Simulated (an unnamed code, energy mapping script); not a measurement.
# MnS2 monolayer: exchange couplings from total energies, part 2 of 3

How strongly do the moments of MnS2 monolayer couple under PBE+U (4 eV)? The plan is to run several orders and fit a Heisenberg model.

PBE with U = 4 eV on Mn d, ortho-atomic projectors; plane waves, U on orthogonalised atomic orbitals unless named otherwise, collinear spin, no spin–orbit coupling.

So far, largest spin moment in the sphere (μB): step 2 (which atoms carry moments, PBE (U 3.6 eV)) 3.31; step 3 (one set of occupation matrices for all orders, PBE (U 4 eV)) 3.37; step 4 (order 1: parallel, cell A of 6 atoms, PBE (U 4 eV)) 3.37.

## (5) Order 2: compensated +−, cell A of 6 atoms

This order reverses 4 of the 6 neighbours at 3.36 Å, 4 of the 6 neighbours at 5.82 Å and 0 of the 6 neighbours at 6.72 Å, counted for an average magnetic atom.

The input, input.yaml:

```yaml
crystal:
  lattice:
    - [3.362157862, 0.0, 0.0]
    - [-3.362157862, 5.82342824, 0.0]
    - [0.0, 0.0, 17.614128]
  atoms:
    - { symbol: Mn, position: [0.0, 0.0, 0.5], spin: 4.5 }
    - { symbol: Mn, position: [0.0, 0.5, 0.5], spin: -4.5 }
    - { symbol: S, position: [0.333333333, 0.333333334, 0.574205] }
    - { symbol: S, position: [0.333333333, 0.833333333, 0.574205] }
    - { symbol: S, position: [0.666666667, 0.166666666, 0.425795] }
    - { symbol: S, position: [0.666666667, 0.666666667, 0.425795] }
magnetization:
  spin_polarized: true
kpoints:
  mp_grid: { grid: [10, 5, 1] }
hamiltonian:
  xc: pbe
  hubbard:
    sites:
      - { species: Mn, l: d, u_eff: 4.0 }
      - { site: 0, l: d, u_eff: 4.0, starting_ns: [{ spin: up, occupation_matrix: mn1_major }, { spin: down, occupation_matrix: mn1_minor }] }
      - { site: 1, l: d, u_eff: 4.0, starting_ns: [{ spin: up, occupation_matrix: mn1_minor }, { spin: down, occupation_matrix: mn1_major }] }
    projectors: ortho-atomic
    occupation_matrices:
      mn1_major:
        matrix:
          - [0.991, 0.0, 0.0, 0.0, 0.0]
          - [0.0, 0.848, 0.0, 0.0, -0.099]
          - [0.0, 0.0, 0.848, -0.099, 0.0]
          - [0.0, 0.0, -0.099, 0.925, 0.0]
          - [0.0, -0.099, 0.0, 0.0, 0.925]
      mn1_minor:
        matrix:
          - [0.063, 0.0, 0.0, 0.0, 0.0]
          - [0.0, 0.262, 0.0, 0.0, 0.135]
          - [0.0, 0.0, 0.262, 0.135, 0.0]
          - [0.0, 0.0, 0.135, 0.168, 0.0]
          - [0.0, 0.135, 0.0, 0.0, 0.168]
scf:
  occupations: { method: fermi_dirac, width: 0.05 }
output:
  eigenvalues: true
  write_density: true
  write_potential: true
  elf: true
  volumetric_format: npy
```

Started as:

```bash
> dft run input.yaml --threads 4 --pin off --max-ram 8192MiB --backend cpu --events-out ev --progress --plain --runs-dir out
```

Numbers of over 12 decimals in the logs are rounded to 6 here.

The log of the run:

```text
[...]
Crystal: 6 atoms, lattice volume = 344.872 Å³
Basis set: ecut = 420 eV, 6743 PW (Γ)
Bands: 38, of which v1, the nominal top of the filled ones, is band 27 counted from 1 (26 counted from 0)
Symmetry: 4 space group operations
[...]
k-points: 18 of 50
[...]
Starting moments: Σ|m| = 9 μB on 2 of 6 sites
Starting magnetic order: antiferromagnet; a translation exchanges its spin sublattices: spin-degenerate at every k-point
[...]
the translation (0, 0.5, 0) carries every atom to within crystal.symmetry.tolerance of an atom of its element with the starting moment reversed, but both spin channels are solved: the dense FFT box has an odd point count along it
iter 1 solved again at ethr=3.03e-3 eV; its pass at ethr=3.10e-3 eV (dr2=1.64e0 eV) is discarded
[...]
SCF iter  16: F=-11404.424070 eV  HF=-11404.424070 eV  |F-HF|=4.68e-9  |Δ(HF+E_count)|=   3.57e-7  Δρ=1.51e-6 (↑1.48e-6 ↓1.51e-6)  dr2=6.15e-9  dr2_m=5.61e-9  M=0.000 μB ∫|m|=8.112 μB  ethr=1.62e-10  ⟨swp⟩=4.0  Hψ=4020  notcnv=0
SCF 1 converged in 16 iterations: F = -11404.424070 eV  dr2 = 6.15e-9
[...]
SCF converged after 16 iterations
Magnetization: 0.0000 μB (27.0000 up, 27.0000 down)
Absolute magnetization: 8.1090 μB (∫|ρ↑−ρ↓|, with the PAW one-centre terms)
[...]
Per-site moments (μB) at R_I (Å): [(3.266745, 0.965323), (-3.266733, 0.965323), (0.073190, 0.965323), (-0.073192, 0.965323), (-0.073192, 0.965323), (0.073190, 0.965323)]
Free energy (F): -11404.424070 eV
[...]
Internal energy: -11404.418163 eV  (E = F + TS)
E sigma→0 (E₀):  -11404.421117 eV
Entropy (-TS):   -0.005907 eV (-0.984 meV/atom)
Fermi energy:    -1.397205 eV
[...]
--- Specified on-site occupations, and those of the state reported ---
  electrons in the specified blocks: 10.9200 specified, 10.9531 found
[...]
--- Band table (eV; the first three rows and the last of 36) ---
  k-point 0 ↑: bands = [... 23 lower, -3.3442, -2.6420, -1.4630, -1.4584, -0.4333, -0.1792, 0.3084, 1.4531, ... 7 higher]
  k-point 1 ↑: bands = [... 23 lower, -3.1176, -2.4588, -2.0819, -1.7060, -0.4217, -0.2422, 0.3141, 1.4848, ... 7 higher]
  k-point 2 ↑: bands = [... 23 lower, -2.7074, -2.6847, -2.2011, -2.1570, -1.0079, 0.0157, 0.3137, 1.2267, ... 7 higher]
  k-point 17 ↓: bands = [... 23 lower, -4.0300, -3.8773, -3.1811, -3.0519, -1.1137, -0.3803, 0.7154, 1.0755, ... 7 higher]
Occupation matrices written to <dir>
```

Elapsed: 13 s, on 4 threads of Arm Neoverse V2, shared host; peak memory 1.1 GiB; 49 s of CPU time.

Spin moment in the sphere by atom:

```csv
atom,spin moment in the sphere (μB)
Mn1,3.27
Mn2,-3.27
S3,0.07
S4,-0.07
S5,-0.07
S6,0.07
```

The run ends antiferromagnetic, 81.47 meV a magnetic atom above the parallel order of its cell (energies taken at zero occupation width, not the printed F).

Spin density in the cb plane at fractional x = 0.000, with atoms of Mn within 0.2 Å of it.

Ten even steps from '0' (-5.3 e/Å³) to '9' (5.3 e/Å³), each cell a mean:
```
55555555555555555555578655544455555444444444
55545555555555555555555555444444555544454444
55544555555555555554555544444444444545455454
45444544555555555555455544444444444454544544
45454554555555555555444454444444444444554455
44545554444455555555444445444444444444454455
44444444444444555544443444444444444555555555
44444444444444455444410344444444445555555555
44444444444444444444421344455544444555555555
44454444444444444444444444555555444455545555
44455444444444444445444455555555555454544545
54555455444444444444544455555555555545455455
54545445444444444444555545555555555555445544
55454445555544444444555554555555555555545544
55555555555555444455556555555555555444444444
55555555555555544555589655555555554444444444
```
Columns run along c (17.6 Å), rows up along b (6.7 Å). Atoms in or near the plane, at fractional coordinates: Mn at (0.50, 0.00), Mn at (0.50, 0.50).

ELF in the cb plane at fractional x = 0.000, with atoms of Mn within 0.2 Å of it. It is the smooth field of the valence electrons, not physical close to the nuclei.

Ten even steps from '0' (0.00) to '9' (0.85), each cell a mean:
```
00000000000000000011378621100000000000000000
00000000000000001344233234421000000000000000
00000000000000135788521378764200000000000000
00000000000000257898732588986310000000000000
00000000000000147888632588875210000000000000
00000000000000013566422257642100000000000000
00000000000000000122256422210000000000000000
00000000000000000011499721000000000000000000
00000000000000000011378621100000000000000000
00000000000000001344233234421000000000000000
00000000000000135788521378764200000000000000
00000000000000257898732588986310000000000000
00000000000000147888632588875210000000000000
00000000000000013566422257642100000000000000
00000000000000000122256422210000000000000000
00000000000000000011499721000000000000000000
```
Columns run along c (17.6 Å), rows up along b (6.7 Å). Atoms in or near the plane, at fractional coordinates: Mn at (0.50, 0.00), Mn at (0.50, 0.50).

## (6) Order 3: parallel, cell B of 9 atoms

The parallel order again, as the reference for this cell.

The input, input.yaml:

```yaml
crystal:
  lattice:
    - [0.0, 5.82342824, 0.0]
    - [-5.043236793, 8.73514236, 0.0]
    - [0.0, 0.0, 17.614128]
  atoms:
    - { symbol: Mn, position: [0.0, 0.0, 0.5], spin: 4.5 }
    - { symbol: Mn, position: [0.0, 0.333333333, 0.5], spin: 4.5 }
    - { symbol: Mn, position: [0.0, 0.666666667, 0.5], spin: 4.5 }
    - { symbol: S, position: [0.333333333, 0.0, 0.574205] }
    - { symbol: S, position: [0.333333333, 0.333333334, 0.574205] }
    - { symbol: S, position: [0.333333333, 0.666666667, 0.574205] }
    - { symbol: S, position: [0.666666667, 0.666666666, 0.425795] }
    - { symbol: S, position: [0.666666667, 0.0, 0.425795] }
    - { symbol: S, position: [0.666666667, 0.333333333, 0.425795] }
magnetization:
  spin_polarized: true
kpoints:
  mp_grid: { grid: [9, 9, 1] }
hamiltonian:
  xc: pbe
  hubbard:
    sites:
      - { species: Mn, l: d, u_eff: 4.0 }
      - { site: 0, l: d, u_eff: 4.0, starting_ns: [{ spin: up, occupation_matrix: mn1_major }, { spin: down, occupation_matrix: mn1_minor }] }
      - { site: 1, l: d, u_eff: 4.0, starting_ns: [{ spin: up, occupation_matrix: mn1_major }, { spin: down, occupation_matrix: mn1_minor }] }
      - { site: 2, l: d, u_eff: 4.0, starting_ns: [{ spin: up, occupation_matrix: mn1_major }, { spin: down, occupation_matrix: mn1_minor }] }
    projectors: ortho-atomic
    occupation_matrices:
      mn1_major:
        matrix:
          - [0.991, 0.0, 0.0, 0.0, 0.0]
          - [0.0, 0.848, 0.0, 0.0, -0.099]
          - [0.0, 0.0, 0.848, -0.099, 0.0]
          - [0.0, 0.0, -0.099, 0.925, 0.0]
          - [0.0, -0.099, 0.0, 0.0, 0.925]
      mn1_minor:
        matrix:
          - [0.063, 0.0, 0.0, 0.0, 0.0]
          - [0.0, 0.262, 0.0, 0.0, 0.135]
          - [0.0, 0.0, 0.262, 0.135, 0.0]
          - [0.0, 0.0, 0.135, 0.168, 0.0]
          - [0.0, 0.135, 0.0, 0.0, 0.168]
scf:
  occupations: { method: fermi_dirac, width: 0.05 }
output:
  eigenvalues: true
```

The log of the run:

```text
[...]
Crystal: 9 atoms, lattice volume = 517.308 Å³
Basis set: ecut = 420 eV, 10127 PW (Γ)
Bands: 57, of which v1, the nominal top of the filled ones, is band 41 counted from 1 (40 counted from 0)
Symmetry: 36 space group operations
[...]
k-points: 12 of 81
[...]
Starting moments: Σ|m| = 13.5 μB on 3 of 9 sites
[...]
k-point 1 ↑: bands = [... 37 lower, -4.1278, -3.9049, -3.7399, -3.6296, -3.4949, -2.4036, -1.5097, -1.3530, ... 12 higher]
  k-point 2 ↑: bands = [... 37 lower, -4.1998, -3.9052, -3.6186, -3.3823, -3.0246, -2.2277, -2.0176, -1.5982, ... 12 higher]
  k-point 11 ↓: bands = [... 37 lower, 0.2737, 0.2737, 1.2458, 1.2458, 1.2458, 1.3905, 1.3905, 1.3905, ... 12 higher]
Occupation matrices written to <dir>
[key lines of the parts left out:]
SCF converged after 15 iterations
Magnetization: 9.0001 μB (45.0001 up, 35.9999 down)
Free energy (F): -17106.883263 eV
Fermi energy:    -1.265035 eV
```

It took 17 s on 4 threads; peak memory 1.5 GiB.

The run ends ferromagnetic. For each magnetic atom its energy differs from the parallel run of the first cell by -1.20 meV, an error that one common reference would have brought in.

## (7) Run 4 (uncompensated ++−; cell B, 9 atoms)

This order reverses 4 of the 6 neighbours at 3.36 Å, 0 of the 6 neighbours at 5.82 Å and 4 of the 6 neighbours at 6.72 Å, counted for an average magnetic atom.

input.yaml: that of step 6 with these lines changed.

```diff
@@ -8,3 +8,3 @@
     - { symbol: Mn, position: [0.0, 0.333333333, 0.5], spin: 4.5 }
-    - { symbol: Mn, position: [0.0, 0.666666667, 0.5], spin: 4.5 }
+    - { symbol: Mn, position: [0.0, 0.666666667, 0.5], spin: -4.5 }
     - { symbol: S, position: [0.333333333, 0.0, 0.574205] }
@@ -26,3 +26,3 @@
       - { site: 1, l: d, u_eff: 4.0, starting_ns: [{ spin: up, occupation_matrix: mn1_major }, { spin: down, occupation_matrix: mn1_minor }] }
-      - { site: 2, l: d, u_eff: 4.0, starting_ns: [{ spin: up, occupation_matrix: mn1_major }, { spin: down, occupation_matrix: mn1_minor }] }
+      - { site: 2, l: d, u_eff: 4.0, starting_ns: [{ spin: up, occupation_matrix: mn1_minor }, { spin: down, occupation_matrix: mn1_major }] }
     projectors: ortho-atomic
```

The log of the run:

```text
[...]
Crystal: 9 atoms, lattice volume = 517.308 Å³
Basis set: ecut = 420 eV, 10127 PW (Γ)
Bands: 57, of which v1, the nominal top of the filled ones, is band 41 counted from 1 (40 counted from 0)
Symmetry: 12 space group operations
[...]
k-points: 12 of 81
[...]
Starting moments: Σ|m| = 13.5 μB on 3 of 9 sites
[...]
k-point 1 ↑: bands = [... 37 lower, -3.7351, -3.6215, -2.5127, -1.6831, -1.5090, -0.9320, -0.8673, -0.3424, ... 12 higher]
  k-point 2 ↑: bands = [... 37 lower, -3.5556, -3.2304, -2.3263, -2.2821, -1.8088, -1.0376, -0.7943, -0.4143, ... 12 higher]
  k-point 11 ↓: bands = [... 37 lower, -2.7301, -2.6920, -0.7013, -0.7013, 0.5948, 0.9397, 0.9397, 1.1780, ... 12 higher]
Occupation matrices written to <dir>
[key lines of the parts left out:]
SCF converged after 16 iterations
Magnetization: 3.0005 μB (42.0003 up, 38.9997 down)
Free energy (F): -17106.697303 eV
Fermi energy:    -1.288306 eV
```

Elapsed: 19 s, on 4 threads; peak memory 1.6 GiB.

The run ends ferrimagnetic, 61.07 meV a magnetic atom above the parallel order of its cell.

## (8) Run 5 (parallel; cell C, 9 atoms)

A new cell needs its own zero of energy.

This run holds the same structure in another cell (a 5.823 → 3.362 Å, γ 30.0 → 120.0°).

The input, input.yaml:

```yaml
crystal:
  lattice:
    - [3.362157862, 0.0, 0.0]
    - [-5.043236793, 8.73514236, 0.0]
    - [0.0, 0.0, 17.614128]
  atoms:
    - { symbol: Mn, position: [0.0, 0.0, 0.5], spin: 4.5 }
    - { symbol: Mn, position: [0.0, 0.333333333, 0.5], spin: 4.5 }
    - { symbol: Mn, position: [0.0, 0.666666667, 0.5], spin: 4.5 }
    - { symbol: S, position: [0.333333333, 0.222222222, 0.574205] }
    - { symbol: S, position: [0.333333333, 0.555555556, 0.574205] }
    - { symbol: S, position: [0.333333333, 0.888888889, 0.574205] }
    - { symbol: S, position: [0.666666667, 0.111111111, 0.425795] }
    - { symbol: S, position: [0.666666667, 0.444444444, 0.425795] }
    - { symbol: S, position: [0.666666667, 0.777777778, 0.425795] }
magnetization:
  spin_polarized: true
kpoints:
  mp_grid: { grid: [9, 3, 1] }
hamiltonian:
  xc: pbe
  hubbard:
    sites:
      - { species: Mn, l: d, u_eff: 4.0 }
      - { site: 0, l: d, u_eff: 4.0, starting_ns: [{ spin: up, occupation_matrix: mn1_major }, { spin: down, occupation_matrix: mn1_minor }] }
      - { site: 1, l: d, u_eff: 4.0, starting_ns: [{ spin: up, occupation_matrix: mn1_major }, { spin: down, occupation_matrix: mn1_minor }] }
      - { site: 2, l: d, u_eff: 4.0, starting_ns: [{ spin: up, occupation_matrix: mn1_major }, { spin: down, occupation_matrix: mn1_minor }] }
    projectors: ortho-atomic
    occupation_matrices:
      mn1_major:
        matrix:
          - [0.991, 0.0, 0.0, 0.0, 0.0]
          - [0.0, 0.848, 0.0, 0.0, -0.099]
          - [0.0, 0.0, 0.848, -0.099, 0.0]
          - [0.0, 0.0, -0.099, 0.925, 0.0]
          - [0.0, -0.099, 0.0, 0.0, 0.925]
      mn1_minor:
        matrix:
          - [0.063, 0.0, 0.0, 0.0, 0.0]
          - [0.0, 0.262, 0.0, 0.0, 0.135]
          - [0.0, 0.0, 0.262, 0.135, 0.0]
          - [0.0, 0.0, 0.135, 0.168, 0.0]
          - [0.0, 0.135, 0.0, 0.0, 0.168]
scf:
  occupations: { method: fermi_dirac, width: 0.05 }
output:
  eigenvalues: true
```

The log of the run:

```text
[...]
Crystal: 9 atoms, lattice volume = 517.308 Å³
Basis set: ecut = 420 eV, 10135 PW (Γ)
Bands: 57, of which v1, the nominal top of the filled ones, is band 41 counted from 1 (40 counted from 0)
Symmetry: 12 space group operations
[...]
k-points: 10 of 27
[...]
Starting moments: Σ|m| = 13.5 μB on 3 of 9 sites
[...]
k-point 1 ↑: bands = [... 37 lower, -3.2912, -3.1593, -3.0090, -2.2864, -2.1476, -1.9670, -1.8796, -1.4605, ... 12 higher]
  k-point 2 ↑: bands = [... 37 lower, -3.5018, -3.4217, -2.9829, -2.8855, -2.2864, -2.2106, -1.8796, -1.4605, ... 12 higher]
  k-point 9 ↓: bands = [... 37 lower, 0.4599, 0.7528, 0.9875, 0.9875, 1.0225, 1.2891, 1.4605, 1.4605, ... 12 higher]
Occupation matrices written to <dir>
[key lines of the parts left out:]
SCF converged after 16 iterations
Magnetization: 9.0003 μB (45.0001 up, 35.9999 down)
Free energy (F): -17106.880608 eV
Fermi energy:    -1.263620 eV
```

Elapsed: 16 s, on 4 threads; peak memory 1.4 GiB; 59 s of CPU time.

The run ends ferromagnetic. For each magnetic atom its energy differs from the parallel run of the first cell by 0.10 meV, an error that one common reference would have brought in.

## (9) Run 6 (uncompensated ++−; cell C, 9 atoms)

This order reverses 2.67 of the 6 neighbours at 3.36 Å, 4 of the 6 neighbours at 5.82 Å and 2.67 of the 6 neighbours at 6.72 Å, counted for an average magnetic atom.

input.yaml: that of step 8 with these lines changed.

```diff
@@ -8,3 +8,3 @@
     - { symbol: Mn, position: [0.0, 0.333333333, 0.5], spin: 4.5 }
-    - { symbol: Mn, position: [0.0, 0.666666667, 0.5], spin: 4.5 }
+    - { symbol: Mn, position: [0.0, 0.666666667, 0.5], spin: -4.5 }
     - { symbol: S, position: [0.333333333, 0.222222222, 0.574205] }
@@ -26,3 +26,3 @@
       - { site: 1, l: d, u_eff: 4.0, starting_ns: [{ spin: up, occupation_matrix: mn1_major }, { spin: down, occupation_matrix: mn1_minor }] }
-      - { site: 2, l: d, u_eff: 4.0, starting_ns: [{ spin: up, occupation_matrix: mn1_major }, { spin: down, occupation_matrix: mn1_minor }] }
+      - { site: 2, l: d, u_eff: 4.0, starting_ns: [{ spin: up, occupation_matrix: mn1_minor }, { spin: down, occupation_matrix: mn1_major }] }
     projectors: ortho-atomic
```

The log of the run:

```text
[...]
Crystal: 9 atoms, lattice volume = 517.308 Å³
Basis set: ecut = 420 eV, 10135 PW (Γ)
Bands: 57, of which v1, the nominal top of the filled ones, is band 41 counted from 1 (40 counted from 0)
Symmetry: 4 space group operations
[...]
k-points: 10 of 27
[...]
Starting moments: Σ|m| = 13.5 μB on 3 of 9 sites
[...]
k-point 1 ↑: bands = [... 37 lower, -2.3832, -2.2162, -2.2045, -2.0740, -1.6410, -0.9044, -0.3956, -0.1597, ... 12 higher]
  k-point 2 ↑: bands = [... 37 lower, -2.8797, -2.3986, -2.3637, -2.0865, -1.6261, -0.7566, -0.5363, -0.4716, ... 12 higher]
  k-point 9 ↓: bands = [... 37 lower, -3.4030, -2.8918, -0.7447, -0.6029, 0.6770, 0.8161, 0.8640, 1.0823, ... 12 higher]
Occupation matrices written to <dir>
[key lines of the parts left out:]
SCF converged after 16 iterations
Magnetization: 3.0012 μB (42.0006 up, 38.9994 down)
Free energy (F): -17106.738105 eV
Fermi energy:    -1.281859 eV
```

Wall time 15 s (4 threads); peak memory 1.4 GiB; 56 s of CPU time.

The run ends ferrimagnetic, 46.45 meV a magnetic atom above the parallel order of its cell (energies taken at zero occupation width, not the printed F).

(Part 2 of 3 ends here.)

[Logs and program files are shortened in this print: banners, set-up blocks, solver, clock and traceback lines can be left out without a mark of their own.]

[Logs are printed without paths, hosts, clocks, repeated set-up lines and the standing remarks that a program may print on its own settings, such as how far it seeks lower states.]

[Hosts, paths, dates, database ids (printed as entryN), source tags and the programs' standing remarks are cut or masked in the printed files.]

[Where a cell is said to come from a database of computed structures, the database is the Materials Project.]
